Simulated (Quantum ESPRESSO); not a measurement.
# Monolayer T-CdI2: surface electronic structure, part 4 of 4

Wanted: the bands by layer, the work function or ionisation potential, and valence spectra of monolayer T-CdI2. Spin–orbit coupling is left out of the bands unless a step names it.

Quantum ESPRESSO 7.5; DFT, PBEsol, plane waves, ultrasoft GBRV pseudopotentials, scalar-relativistic.

So far, gap on the k-mesh (eV): step 2 (relaxation) 2.48.

## 5. Bands by layer (continued)

A(k,E), middle over k along the path and E. Zero: valence-band maximum.

Ten even steps from '_' (0.00 eV⁻¹) to '@' (1.07 eV⁻¹), each cell a mean:
```
%%##++++++++++--::::++%%@@%%**::::::::::::::::::::__==**%%%%
________....::====--::______..::..____..________......______
__________________....______....::::..__..........__________
______________________......________________________________
__________..::==--::__________..::::________________________
::::----::....____..--::::::--::..::----::________..::--::::
________________________________________..::------..________
____________________________________________________________
____________________________________________________________
____________________________________________________________
__________________............______________________________
::::........::::::::----::------::::..................::::::
________________::::__________......::::..........__________
____......::--::__________________..____....::::::----....__
==------....________________________......____________::--==
________________..................________............______
::::--::--------::::::::::::::::::------::::............::::
____________________________________________..........______
____________________________________________________________
____________________________________________________________
____________________________________________________________
____________________________________________________________
```
Columns: k along the path (Å⁻¹) from 0 to 2.34; rows upwards: E (eV) from -6.84 to 6.31.

Peaks of A(k,E) at the labelled points: for each region the eleven nearest the zero at most, each over 6 % of that point's highest, and the highest may be left out; weight and spread sum the levels within three half widths or 0.3 eV, so near peaks share levels. Peaks of the spectral function, the first 40 of 70 rows:

| point | weight on | E (eV) | A (1/eV) | weight near the peak | rms spread of levels (eV) |
| --- | --- | --- | --- | --- | --- |
| K | total | -3.8 | 6.27 | 1 | 0 |
| K | total | -2.4 | 12.78 | 2 | 0 |
| K | total | -2.06 | 6.448 | 1 | 0 |
| K | total | -0.56 | 12.72 | 2 | 0 |
| K | total | 3.2 | 6.371 | 1 | 0 |
| K | total | 6.2 | 12.7 | 2 | 0 |
| K | top | -3.8 | 1.428 | 0.227 | 0 |
| K | top | -2.4 | 3.783 | 0.59 | 0 |
| K | top | -2.06 | 2.396 | 0.375 | 0 |
| K | top | -0.56 | 4.239 | 0.667 | 0 |
| K | top | 3.2 | 1.723 | 0.27 | 0 |
| K | top | 6.2 | 3.188 | 0.502 | 0 |
| K | middle | -3.8 | 1.377 | 0.22 | 0 |
| K | middle | -2.4 | 1.954 | 0.309 | 0 |
| K | middle | -0.56 | 1.118 | 0.176 | 0 |
| K | middle | 3.2 | 1.567 | 0.246 | 0 |
| K | middle | 6.2 | 3.646 | 0.574 | 0 |
| Γ | total | -3.32 | 6.376 | 1 | 0 |
| Γ | total | -0.82 | 6.5 | 1 | 0 |
| Γ | total | -0.32 | 13.06 | 2 | 0 |
| Γ | total | 0 | 12.98 | 2 | 0 |
| Γ | total | 2.9 | 6.384 | 1 | 0 |
| Γ | total | 4.38 | 6.35 | 1 | 0 |
| Γ | total | 5.68 | 6.61 | 2 | 0.119 |
| Γ | total | 5.92 | 6.97 | 4 | 0.22 |
| Γ | total | 6.22 | 12.82 | 3 | 0.136 |
| Γ | top | -3.32 | 1.554 | 0.244 | 0 |
| Γ | top | -0.82 | 1.924 | 0.294 | 0 |
| Γ | top | -0.32 | 4.623 | 0.708 | 0 |
| Γ | top | 0 | 4.746 | 0.732 | 0 |
| Γ | top | 2.9 | 1.414 | 0.221 | 0 |
| Γ | top | 4.38 | 1.72 | 0.271 | 0 |
| Γ | top | 5.68 | 1.057 | 0.473 | 0.111 |
| Γ | top | 5.92 | 2.127 | 0.805 | 0.199 |
| Γ | top | 6.22 | 2.16 | 0.653 | 0.144 |
| Γ | middle | -3.32 | 1.726 | 0.271 | 0 |
| Γ | middle | -0.82 | 0.693 | 0.108 | 0 |
| Γ | middle | -0.32 | 0.678 | 0.103 | 0 |
| Γ | middle | 0 | 0.711 | 0.109 | 0 |
| Γ | middle | 2.9 | 1.373 | 0.215 | 0 |

States with weight above 0.08 nearest the zero at K of the zone, within the window kept, -7.1 to 6.3 eV (levels that the program groups as degenerate share a row):

| E (eV) | weight, total | weight, top | weight, middle |
| --- | --- | --- | --- |
| -3.80 | 1.00 | 0.23 | 0.22 |
| -2.40 | 2.00 | 0.59 | 0.31 |
| -2.07 | 1.00 | 0.38 | 0.02 |
| -0.57 | 2.00 | 0.67 | 0.18 |
| 3.19 | 1.00 | 0.27 | 0.25 |
| 6.19 | 2.00 | 0.50 | 0.57 |

States with weight above 0.08 nearest the zero at Γ of the zone, within the window kept, -7.1 to 6.3 eV (levels that the program groups as degenerate share a row):

| E (eV) | weight, total | weight, top | weight, middle |
| --- | --- | --- | --- |
| -3.33 | 1.00 | 0.24 | 0.27 |
| -0.82 | 1.00 | 0.29 | 0.11 |
| -0.32 | 2.00 | 0.71 | 0.10 |
| 0.00 | 2.00 | 0.73 | 0.11 |
| 2.90 | 1.00 | 0.22 | 0.21 |
| 4.38 | 1.00 | 0.27 | 0.12 |
| 5.68 | 1.00 | 0.15 | 0.02 |
| 5.92 | 1.00 | 0.32 | 0.03 |
| 6.21 | 2.00 | 0.33 | 0.68 |

States with weight above 0.08 nearest the zero at M of the zone, within the window kept, -7.1 to 6.3 eV (levels that the program groups as degenerate share a row):

| E (eV) | weight, total | weight, top | weight, middle |
| --- | --- | --- | --- |
| -7.09 | 1.00 | 0.07 | 0.60 |
| -3.91 | 1.00 | 0.24 | 0.21 |
| -2.97 | 1.00 | 0.32 | 0.11 |
| -1.53 | 1.00 | 0.30 | 0.14 |
| -1.42 | 1.00 | 0.32 | 0.10 |
| -0.42 | 1.00 | 0.30 | 0.11 |
| -0.18 | 1.00 | 0.40 | 0.02 |
| 2.48 | 1.00 | 0.24 | 0.25 |
| 5.05 | 1.00 | 0.29 | 0.12 |
| 6.30 | 1.00 | 0.32 | 0.15 |

## 6. Outcome

```json
{
 "ionisation potential": "6.34 eV",
 "electron affinity (Kohn–Sham)": "3.86 eV"
}
```

**Reading.** The valence top of monolayer T-CdI2 lies 6.34 eV below the vacuum and the lowest empty level 3.86 eV. The gap on the path is indirect, from a point between Γ and M to M. The in-plane lattice is the parent's, not this functional's own, and band edges are sensitive to such strain. Spin–orbit coupling is left out, which matters for the heavy atoms here. The affinity uses the Kohn–Sham gap, which is too small, so the true affinity is lower and the true ionisation potential usually higher.

Measured cost of this study's runs, whether or not they are used above (CdI2, 3 atoms, cutoff 544.2 eV), on shared hosts:

| program | run | level | k-mesh | hardware | wall time |
| --- | --- | --- | --- | --- | --- |
| Quantum ESPRESSO's pw.x | relaxation of atoms | PBEsol+D3(BJ) | 6×6×1 | 4 MPI ranks of Intel Xeon at 2.70GHz | 81 s |
| Quantum ESPRESSO's pw.x | SCF | PBEsol | 6×6×1 | 4 MPI ranks of Intel Xeon at 2.70GHz | 24 s |
| Quantum ESPRESSO's pp.x and average.x | post-processing | PBEsol | 6×6×1 | 1 thread of Intel Xeon at 2.70GHz | 4 s |
| Quantum ESPRESSO's pw.x | bands at fixed density | PBEsol | – | 4 MPI ranks of Intel Xeon at 2.70GHz | 43 s |

Each time is that of one step. Some steps read the files of earlier runs, which need not all be listed here.

[Logs are printed without paths, hosts, clocks, repeated set-up lines and the standing remarks that a program may print on its own settings, such as how far it seeks lower states.]

[Hosts, paths, dates, database ids (printed as entryN), source tags and the programs' standing remarks are cut or masked in the printed files.]

[Maps of the electrostatic potential energy from the unnamed code leave out the sawtooth potential of an applied field or a dipole correction, so their vacuum need not be flat; work functions include it.]
